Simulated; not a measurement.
# Mg2Ge (Fm-3m): phonons against volume

Which modes of Mg2Ge drive its thermal expansion?

Method: DFT PBE, scalar-relativistic, plane waves, PAW.

Most raw output is cut from this account.

The database entry behind the starting cell differs from later determinations by our own check (0.1 to 0.3 % short, probably kX units), so it need not match the best structure at ambient conditions.

## 1. Set-up

The structure is cubic, space group Fm-3m (No. 225). The conventional cell has a = 6.378 Å, b = 6.378 Å, c = 6.378 Å, α = 90.00°, β = 90.00°, γ = 90.00°. Nearest to Mg lie 4 Ge at 2.76 Å. Ge has 8 Mg at 2.76 Å nearest. Farther neighbours are not listed.

## 2. A first coarse run

A cheap single point shows whether the cell is a metal or an insulator and how far it is from rest; that sets the k-mesh and the occupations of what follows.

The input, input.yaml:

```yaml
crystal:
  lattice:
    - [0.0, 3.189, 3.189]
    - [3.189, 0.0, 3.189]
    - [3.189, 3.189, 0.0]
  atoms:
    - { symbol: Mg, position: [0.25, 0.25, 0.25] }
    - { symbol: Mg, position: [0.75, 0.75, 0.75] }
    - { symbol: Ge, position: [0.0, 0.0, 0.0] }
kpoints:
  mp_grid: { grid: [6, 6, 6] }
hamiltonian:
  xc: pbe
scf:
  occupations: { method: gaussian, width: 0.1 }
output:
  forces: true
  stress: true
  eigenvalues: true
```

Started as:

```console
$ dft run input.yaml --threads 4 --pin off --max-ram 8192MiB --backend cpu --events-out ev --progress --plain --runs-dir out
```

Elapsed: 0.75 s, on 4 threads of Arm Neoverse N1, shared host; peak memory 0.31 GiB; 2.3 s of CPU time.

Numbers from this step:

```yaml
pressure: 0.9857 GPa
volume_per_atom: 21.62 Å³
gap_on_the_k_mesh: 0.1404 eV
```

The start is under 0.99 GPa at this level and looks like an insulator or semiconductor on this mesh.

## 3. Relaxation

The vibrations must be taken about the equilibrium of this functional, not about the starting cell, so the structure is relaxed.

input.yaml, the sections that differ from step 2:

```yaml
kpoints:
  mp_grid: { grid: [10, 10, 10] }
scf:
  occupations: { method: gaussian, width: 0.01 }
output:
  forces: true
  stress: true
  eigenvalues: true
  write_density: true
  write_potential: true
  elf: true
  volumetric_format: npy
relax:
  adjacent_minimum: "off"
  f_tol: 0.005
  max_steps: 80
  cell: { stress_tol: 0.05 }
# crystal, hamiltonian: as in step 2
```

Wall time 7 s (4 threads); peak memory 0.39 GiB.

Step by step:

```csv
step,energy less that of the first step (eV),largest force component (eV/Å),pressure (GPa),volume (Å³)
1,0.0000,0.0000,1.06,64.86
2,-0.0041,0.0000,-0.20,66.48
3,-0.0043,0.0000,-0.01,66.21
4*,-0.0044,0.0000,-0.01,66.21
```

Relaxation steps marked * repeat the geometry before them on a plane-wave basis chosen anew for their cell, so energy and pressure can jump there.

Forces are held to the 48 operations that the run works with; a distortion that breaks them can't arise in this run.

```csv
"conventional cell, symmetrised",before,after,change
a (Å),6.378,6.422,+0.7 %
b (Å),6.378,6.422,+0.7 %
c (Å),6.378,6.422,+0.7 %
volume (Å³/atom),21.62,22.07,+2.1 %
```

Final coordinates:

```cif
data_structure
_symmetry_space_group_name_H-M 'P 1'
_symmetry_Int_Tables_number 1
_cell_length_a 4.5410
_cell_length_b 4.5410
_cell_length_c 4.5410
_cell_angle_alpha 60.000
_cell_angle_beta 60.000
_cell_angle_gamma 60.000
_cell_volume 66.21
loop_
_atom_site_label
_atom_site_type_symbol
_atom_site_fract_x
_atom_site_fract_y
_atom_site_fract_z
_atom_site_occupancy
Mg1 Mg 0.25000 0.25000 0.25000 1
Mg2 Mg 0.75000 0.75000 0.75000 1
Ge3 Ge 0.00000 0.00000 0.00000 1
```

This step gave:

| Item | Value |
| --- | --- |
| pressure | -0.006564 GPa |
| gap on the k-mesh | 0.1657 eV |
| volume per atom | 22.07 Å³ |

Electrostatic potential energy in the ac plane of a cell with a along [110], b along [-110] and c along [001] of the cube at fractional y = 0.000, with atoms of Mg and Ge within 0.2 Å of it. With pseudopotentials it is smooth inside the atoms' cores, unlike the true potential.

Values in eV, 9 rows by 16 columns, each cell a mean:
```
-26  -8   6   4   3   6  -2 -23 -26  -8   6   4   3   6  -2 -23
  3   6   1 -29 -37  -5   6   4   3   6   1 -29 -37  -5   6   4
 10   8  -1 -40 -51  -8   6   9  10   8  -1 -40 -51  -8   6   9
 10   9   6   0  -1   5   8  10  10   9   6   0  -1   5   8  10
 10  10   8   7   7   8   9  10  10  10   8   7   7   8   9  10
 10   9   5  -6 -10   2   8  10  10   9   5  -6 -10   2   8  10
  9   8  -2 -47 -58 -11   6   9   9   8  -2 -47 -58 -11   6   9
 -3   4   3 -17 -23  -1   5  -1  -3   4   3 -17 -23  -1   5  -1
-31 -11   6   6   5   7  -4 -27 -31 -11   6   6   5   7  -4 -27
```
Columns run along a (9.1 Å; values clipped at the 3rd and 97th percentile), rows up along c (6.4 Å), edges of the conventional cell, whose origin can differ from the input's. Atoms in or near the plane, at fractional coordinates: Mg at (0.25, 0.25), Mg at (0.75, 0.25), Mg at (0.25, 0.75), Mg at (0.75, 0.75), Ge at (0.00, 0.00), Ge at (0.50, 0.00).

Valence density in the ac plane of a cell with a along [110], b along [-110] and c along [001] of the cube at fractional y = 0.000, with atoms of Mg and Ge within 0.2 Å of it. It is the smooth field of the valence electrons, not physical close to the nuclei.

Ten steps, logarithmic in the rise over the least value, from '_' (0 e/Å³) to '@' (37 e/Å³), each cell a mean:
```
%%++::..__________..::++%%##--..____________..--##
--::....__________....::----....____________....--
......____--==--____..........____..====..____....
________::**%%**::________________==%%%%==________
________::##%%**::________________==%%%%==________
__________--++--__________________..====..________
__________________________________________________
__________________________________________________
__________________________________________________
__________________________________________________
__________..::..____________________....__________
________..++##++..________________--****--________
________::##@@##::________________++%%%%++________
..______..++##++..______....______--##**--______..
::....____..::..____....::::....____::..____....::
**--....__________....--**++::..____________..::++
@@**::..__________..::**@@%%--..____________..==%%
```
Columns run along a (9.1 Å), rows up along c (6.4 Å), edges of the conventional cell, whose origin can differ from the input's. Atoms in or near the plane, at fractional coordinates: Mg at (0.25, 0.25), Mg at (0.75, 0.25), Mg at (0.25, 0.75), Mg at (0.75, 0.75), Ge at (0.00, 0.00), Ge at (0.50, 0.00).

ELF in the ac plane of a cell with a along [110], b along [-110] and c along [001] of the cube at fractional y = 0.000, with atoms of Mg and Ge within 0.2 Å of it. It is the smooth field of the valence electrons, not physical close to the nuclei.

Values, 9 rows by 16 columns, each cell a mean:
```
0.18 0.46 0.63 0.29 0.23 0.54 0.54 0.24 0.18 0.46 0.63 0.29 0.23 0.54 0.54 0.24
0.56 0.62 0.27 0.26 0.29 0.21 0.57 0.57 0.56 0.62 0.27 0.26 0.29 0.21 0.57 0.57
0.38 0.32 0.11 0.32 0.34 0.14 0.25 0.38 0.38 0.32 0.11 0.32 0.34 0.14 0.25 0.38
0.07 0.10 0.12 0.13 0.14 0.12 0.11 0.08 0.07 0.10 0.12 0.13 0.14 0.12 0.11 0.08
0.03 0.07 0.18 0.29 0.30 0.22 0.10 0.03 0.03 0.07 0.18 0.29 0.30 0.22 0.10 0.03
0.11 0.13 0.10 0.13 0.16 0.09 0.12 0.11 0.11 0.13 0.10 0.13 0.16 0.09 0.12 0.11
0.48 0.41 0.13 0.34 0.34 0.17 0.32 0.48 0.48 0.41 0.13 0.34 0.34 0.17 0.32 0.48
0.49 0.61 0.37 0.21 0.23 0.24 0.62 0.53 0.49 0.61 0.37 0.21 0.23 0.24 0.62 0.53
0.13 0.40 0.64 0.38 0.31 0.61 0.51 0.17 0.13 0.40 0.64 0.38 0.31 0.61 0.51 0.17
```
Columns run along a (9.1 Å), rows up along c (6.4 Å), edges of the conventional cell, whose origin can differ from the input's. Atoms in or near the plane, at fractional coordinates: Mg at (0.25, 0.25), Mg at (0.75, 0.25), Mg at (0.25, 0.75), Mg at (0.75, 0.75), Ge at (0.00, 0.00), Ge at (0.50, 0.00).

The relaxation ends with a pressure of -0.01 GPa.

## 4. Relaxing to small residual forces and stress

The thresholds are tightened for a last relaxation ahead of the phonons, and where mesh or smearing change with them the cell follows.

The input, input.yaml:

```yaml
crystal:
  lattice:
    - [0.0, 3.2109593004, 3.2109593004]
    - [3.2109593004, 0.0, 3.2109593004]
    - [3.2109593004, 3.2109593004, 0.0]
  atoms:
    - { symbol: Mg, position: [0.25, 0.25, 0.25] }
    - { symbol: Mg, position: [0.75, 0.75, 0.75] }
    - { symbol: Ge, position: [0.0, 0.0, 0.0] }
kpoints:
  mp_grid: { grid: [12, 12, 12] }
hamiltonian:
  xc: pbe
scf:
  occupations: { method: gaussian, width: 0.01 }
output:
  forces: true
  stress: true
  eigenvalues: true
relax:
  adjacent_minimum: "off"
  f_tol: 0.001
  max_steps: 60
  cell: { stress_tol: 0.01 }
```

It took 5 s on 4 threads; peak memory 0.41 GiB.

Little changed from the start: no atom moved by 0.005 Å and no cell edge by 0.1 %.

Numbers from this step:

- pressure: -2.34e-4 GPa
- gap on the k-mesh: 0.1662 eV

The residual pressure is -2.3e-4 GPa, small enough for phonons.

## 5. Lattice dynamics at this volume, V/V0 1

Phonons at this volume give one point of F(V, T); meshes stay fixed along the series.

input.yaml, the sections that differ from step 4:

```yaml
output:
  eigenvalues: true
phonons:
  method: dfpt
  qmesh: [4, 4, 4]
  temperatures: { t_max: 1000, t_step: 50 }
  qpath:
    path:
      - [[0.0, 0.0, 0.0], [0.5, 0.0, 0.5], [0.625, 0.25, 0.625]]
      - [[0.375, 0.375, 0.75], [0.0, 0.0, 0.0], [0.5, 0.5, 0.5], [0.5, 0.25, 0.75], [0.5, 0.0, 0.5]]
    npoints: 10
# crystal, kpoints, hamiltonian, scf: as in step 4
# relax: removed
```

The job ended after 16 min (4 threads; peak memory 4.8 GiB).

Numbers from this step:

```
lowest frequency on the path             : 0 cm⁻¹
zero-point energy                        : 0.1025 eV/cell
point group                              : m-3m
highest frequency                        : 324.4 cm⁻¹
Debye temperature from the second moment : 361 K
```

LO-TO term included. Phonon branches along the path, in cm⁻¹:

```csv
point,branch 1,branch 2,branch 3,branch 4,branch 5,branch 6,branch 7,branch 8,branch 9
Γ,0,0,0,208,208,248,248,248,252
halfway,76,76,128,186,186,203,246,246,283
X,114,114,145,150,150,159,252,252,324
halfway,113,123,136,148,154,172,249,251,314
U,111,123,140,154,166,187,240,246,295
jump to K,111,123,140,154,166,187,240,246,295
halfway,84,85,128,182,211,220,224,234,277
Γ,0,0,0,208,208,248,248,248,252
halfway,66,66,122,204,210,210,234,234,280
L,83,83,152,212,213,213,225,225,275
halfway,103,110,150,172,177,215,217,251,274
W,132,132,135,141,153,217,217,261,276
halfway,120,124,139,142,152,184,243,253,305
X,114,114,145,150,150,159,252,252,324
```

Tetrahedra on 20 20 20, mean over bins of 5 cm⁻¹. Table of phonon density of states by wavenumber; read off at these points:

```csv
wavenumber (cm⁻¹),phonon density of states (1/cm⁻¹/cell)
2,1.0e-5
18,2.8e-4
32,0.00125
48,0.00315
62,0.00742
78,0.0186
98,0.0398
112,0.0502
128,0.0153
142,0.0484
148,0.0810
158,0.0348
172,0.0422
188,0.0484
202,0.0437
208,0.0484
218,0.0324
232,0.0509
248,0.0757
252,0.0456
268,0.00498
278,0.0882
282,0.0302
298,0.00786
312,0.0036
328,0
```

Harmonic. Thermo, by row:

```csv
T (K),F_vib (meV/atom),S (J/mol-atom/K),C_V (J/mol-atom/K)
0,34.17,0,0
50,33.88,2.135,5.397
100,31.09,8.915,14.49
150,24.65,15.79,19.14
200,14.91,21.63,21.37
250,2.39,26.54,22.55
300,-12.47,30.72,23.24
350,-29.35,34.34,23.67
400,-47.99,37.52,23.96
450,-68.18,40.35,24.16
500,-89.76,42.91,24.31
550,-112.6,45.23,24.42
600,-136.6,47.36,24.5
650,-161.7,49.32,24.56
700,-187.7,51.14,24.61
750,-214.7,52.84,24.66
800,-242.4,54.44,24.69
850,-271.1,55.93,24.72
900,-300.4,57.35,24.74
950,-330.5,58.69,24.76
1000,-361.2,59.96,24.78
```

The modes has structure finer than the step of the table below, so its rows give means over 10 cm⁻¹, whole bins alone (the curve runs from -10 to 343 cm⁻¹). Peaks (cm⁻¹: height): Ge 109.9: 0.0350, 147.7: 0.0542, 185.4: 0.0102; Mg 109.9: 0.0148, 187.6: 0.0426, 245.4: 0.0657, 278.7: 0.0642.

Phonopy on the run's constants, 15x15x15 mesh, Gaussian sigma 2.5 cm⁻¹. Modes against wavenumber; means over each step; values in 1/cm⁻¹/cell:

```csv
wavenumber (cm⁻¹),Ge,Mg
0,5.3e-5,3.1e-5
10,5.9e-6,4.5e-6
20,3.7e-4,2.4e-4
30,4.4e-4,2.9e-4
40,0.00153,9.7e-4
50,0.00229,0.00140
60,0.00395,0.00234
70,0.00783,0.00440
80,0.0152,0.00766
90,0.0236,0.0109
100,0.0288,0.0127
110,0.0334,0.0143
120,0.0219,0.0106
130,0.0110,0.00411
140,0.0286,0.00847
150,0.0381,0.0229
160,0.00484,0.0316
170,0.00657,0.0338
180,0.00897,0.0372
190,0.00966,0.0386
200,0.00884,0.0363
210,0.00782,0.0368
220,0.00601,0.0330
230,0.00718,0.0419
240,0.00782,0.0557
250,0.00665,0.0510
260,0.00169,0.0116
270,0.00209,0.0181
280,0.00405,0.0479
290,5.4e-4,0.0122
300,1.8e-4,0.00677
310,6.8e-5,0.00434
320,1.2e-5,0.00185
330,0,8.7e-5
```

Born charge (rows field, columns displacement) (e), principal values of the symmetric part by kind of site:

```csv
atom,atoms with these values,low,middle,high,mean
Mg1,2,1.84,1.84,1.84,1.84
Ge3,1,-3.68,-3.68,-3.68,-3.68
```

In full for Mg1:

```
1.84 0.00 0.00
0.00 1.84 0.00
0.00 0.00 1.84
```

ε∞:

```
16.95  0.00  0.00
 0.00 16.95  0.00
 0.00  0.00 16.95
```

No LO-TO term. Modes at Γ, with each element's share of the kinetic energy:

```csv
mode,frequency (cm⁻¹),symmetry,Mg %,Ge %
1,0.0,T1u,40,60
2,0.0,T1u,40,60
3,0.0,T1u,40,60
4,208.0,T1u,60,40
5,208.0,T1u,60,40
6,208.0,T1u,60,40
7,248.3,T2g,100,0
8,248.3,T2g,100,0
9,248.3,T2g,100,0
```

Displacements in mode 5 (208.0 cm⁻¹), the largest set to 1:
```
Mg1  0.00 -1.00  0.68
Mg2  0.00 -1.00  0.68
Ge3  0.00  0.67 -0.45
```

Displacements in mode 7 (248.3 cm⁻¹), the largest set to 1:
```
Mg1  0.00  0.23  1.00
Mg2  0.00 -0.23 -1.00
Ge3  0.00  0.00  0.00
```

No mode is imaginary beyond numerical noise at the solved wavevectors.

## 6. A cell at another volume, V/V0 1.015

Symmetry fixes every atom, so a single point at the scaled cell gives the energy and pressure of this member.

The cell differs from the one that the last finished run ended in (a 4.541 → 4.564 Å, b 4.541 → 4.564 Å, c 4.541 → 4.564 Å).

input.yaml, the sections that differ from step 5:

```yaml
crystal:
  lattice:
    - [0.0, 3.2269344853, 3.2269344853]
    - [3.2269344853, 0.0, 3.2269344853]
    - [3.2269344853, 3.2269344853, 0.0]
  atoms:
    - { symbol: Mg, position: [0.25, 0.25, 0.25] }
    - { symbol: Mg, position: [0.75, 0.75, 0.75] }
    - { symbol: Ge, position: [0.0, 0.0, 0.0] }
output:
  forces: true
  stress: true
  eigenvalues: true
  write_density: true
  write_potential: true
  elf: true
  volumetric_format: npy
# kpoints, hamiltonian, scf: as in step 5
# phonons: removed
```

Run time: 2.9 s. Hardware: 4 threads; peak memory 0.39 GiB.

This step gave:

* pressure: -0.7158 GPa
* gap on the k-mesh: 0.1791 eV
* volume per atom: 22.40 Å³

ELF in the ac plane of a cell with a along [110], b along [-110] and c along [001] of the cube at fractional y = 0.000, with atoms of Mg and Ge within 0.2 Å of it. It is the smooth field of the valence electrons, not physical close to the nuclei.

Ten even steps from '0' (0.02) to '9' (0.67), each cell a mean:
```
02699645897400269964589740
35797211498643579721149864
78982133159877898213315987
89941455327998994145532799
77621534314677762153431467
33311355202333331135520233
11110111011111111011101111
00012222221000001222222100
00013444321000001344432100
00012333321000001233332100
00111100111000011110011100
22210233101222221023310122
55411545303555541154530355
88732534315888873253431588
89962354239988996235423998
56894111279755689411127975
13698423798521369842379852
11589756897301158975689730
```
Columns run along a (9.1 Å), rows up along c (6.5 Å), edges of the conventional cell, whose origin can differ from the input's. Atoms in or near the plane, at fractional coordinates: Mg at (0.25, 0.25), Mg at (0.75, 0.25), Mg at (0.25, 0.75), Mg at (0.75, 0.75), Ge at (0.00, 0.00), Ge at (0.50, 0.00).

Electrostatic potential energy in the ac plane of a cell with a along [110], b along [-110] and c along [001] of the cube at fractional y = 0.000, with atoms of Mg and Ge within 0.2 Å of it. With pseudopotentials it is smooth inside the atoms' cores, unlike the true potential.

Ten even steps from '_' (-65 eV) to '@' (10 eV), each cell a mean:
```
--++##@@@@@@@@@@@@@@%%++==--++##@@@@@@@@@@@@@@%%++==
++**%%@@@@%%%%%%@@@@@@##++++**%%@@@@%%%%%%@@@@@@##++
%%%%@@@@%%##++**%%@@@@@@%%%%%%@@@@%%##++**%%@@@@@@%%
@@@@@@@@##--__..**%%@@@@@@@@@@@@@@##--__..**%%@@@@@@
@@@@@@@@##::____++%%@@@@@@@@@@@@@@##::____++%%@@@@@@
@@@@@@@@%%++::--##%%@@@@@@@@@@@@@@%%++::--##%%@@@@@@
@@@@@@@@@@%%####%%@@@@@@@@@@@@@@@@@@%%####%%@@@@@@@@
@@@@@@@@@@@@@@@@@@@@@@@@@@@@@@@@@@@@@@@@@@@@@@@@@@@@
@@@@@@@@@@@@@@@@@@@@@@@@@@@@@@@@@@@@@@@@@@@@@@@@@@@@
@@@@@@@@@@@@@@@@@@@@@@@@@@@@@@@@@@@@@@@@@@@@@@@@@@@@
@@@@@@@@@@%%%%%%@@@@@@@@@@@@@@@@@@@@%%%%%%@@@@@@@@@@
@@@@@@@@%%##++**%%@@@@@@@@@@@@@@@@%%##++**%%@@@@@@@@
@@@@@@@@##--__..**%%@@@@@@@@@@@@@@##--__..**%%@@@@@@
@@@@@@@@##::____++%%@@@@@@@@@@@@@@##::____++%%@@@@@@
@@@@@@@@%%++::--##%%@@@@@@@@@@@@@@%%++::--##%%@@@@@@
####@@@@@@%%####%%@@@@%%######@@@@@@%%####%%@@@@%%##
==++##@@@@@@@@@@@@@@%%**++==++##@@@@@@@@@@@@@@%%**++
--==**@@@@@@@@@@@@@@%%++----==**@@@@@@@@@@@@@@%%++--
```
Columns run along a (9.1 Å; values clipped at the 3rd and 97th percentile), rows up along c (6.5 Å), edges of the conventional cell, whose origin can differ from the input's. Atoms in or near the plane, at fractional coordinates: Mg at (0.25, 0.25), Mg at (0.75, 0.25), Mg at (0.25, 0.75), Mg at (0.75, 0.75), Ge at (0.00, 0.00), Ge at (0.50, 0.00).

Valence density in the ac plane of a cell with a along [110], b along [-110] and c along [001] of the cube at fractional y = 0.000, with atoms of Mg and Ge within 0.2 Å of it. It is the smooth field of the valence electrons, not physical close to the nuclei.

Values in e/Å³, 10 rows by 16 columns, each cell a mean:
```
10  1  0  0  0  0  0  6 10  1  0  0  0  0  0  6
 0  0  0  2  4  0  0  0  0  0  0  2  4  0  0  0
 0  0  0 10 16  1  0  0  0  0  0 10 16  1  0  0
 0  0  0  1  1  0  0  0  0  0  0  1  1  0  0  0
 0  0  0  0  0  0  0  0  0  0  0  0  0  0  0  0
 0  0  0  0  0  0  0  0  0  0  0  0  0  0  0  0
 0  0  0  2  4  0  0  0  0  0  0  2  4  0  0  0
 0  0  0 10 16  1  0  0  0  0  0 10 16  1  0  0
 1  0  0  1  1  0  0  1  1  0  0  1  1  0  0  1
19  1  0  0  0  0  1 10 19  1  0  0  0  0  1 10
```
Columns run along a (9.1 Å), rows up along c (6.5 Å), edges of the conventional cell, whose origin can differ from the input's. Atoms in or near the plane, at fractional coordinates: Mg at (0.25, 0.25), Mg at (0.75, 0.25), Mg at (0.25, 0.75), Mg at (0.75, 0.75), Ge at (0.00, 0.00), Ge at (0.50, 0.00).

## 7. Lattice dynamics at this volume, V/V0 1.015

The same q-mesh and k-mesh are kept at every volume, so that much of their error can cancel in the differences.

input.yaml, the sections that differ from step 6:

```yaml
output:
  eigenvalues: true
phonons:
  method: dfpt
  qmesh: [4, 4, 4]
  temperatures: { t_max: 1000, t_step: 50 }
  qpath:
    path:
      - [[0.0, 0.0, 0.0], [0.5, 0.0, 0.5], [0.625, 0.25, 0.625]]
      - [[0.375, 0.375, 0.75], [0.0, 0.0, 0.0], [0.5, 0.5, 0.5], [0.5, 0.25, 0.75], [0.5, 0.0, 0.5]]
    npoints: 10
# crystal, kpoints, hamiltonian, scf: as in step 6
```

Run time: 17 min. Hardware: 4 threads; peak memory 4.9 GiB; 65 min of CPU time.

No mode is imaginary beyond numerical noise at the solved wavevectors. The highest zone-centre mode (no LO–TO term) moved by -2.0 % for a volume change of +1.5 %.

## 8. Single point at a scaled cell, V/V0 0.985

input.yaml, the sections that differ from step 7:

```yaml
crystal:
  lattice:
    - [0.0, 3.1948235542, 3.1948235542]
    - [3.1948235542, 0.0, 3.1948235542]
    - [3.1948235542, 3.1948235542, 0.0]
  atoms:
    - { symbol: Mg, position: [0.25, 0.25, 0.25] }
    - { symbol: Mg, position: [0.75, 0.75, 0.75] }
    - { symbol: Ge, position: [0.0, 0.0, 0.0] }
output:
  forces: true
  stress: true
  eigenvalues: true
# kpoints, hamiltonian, scf: as in step 7
# phonons: removed
```

Run time: 2.2 s. Hardware: 4 threads; peak memory 0.39 GiB; 7.9 s of CPU time.

The run ends at a pressure of 0.77 GPa.

(Part 1 of 2 ends here.)

[Logs are printed without paths, hosts, clocks, repeated set-up lines and the standing remarks that a program may print on its own settings, such as how far it seeks lower states.]

[Hosts, paths, dates, database ids (printed as entryN), source tags and the programs' standing remarks are cut or masked in the printed files.]

[A step with changed settings may run another functional than the one named; its input shows which.]

[Of the runs on displaced cells, only some may be shown.]
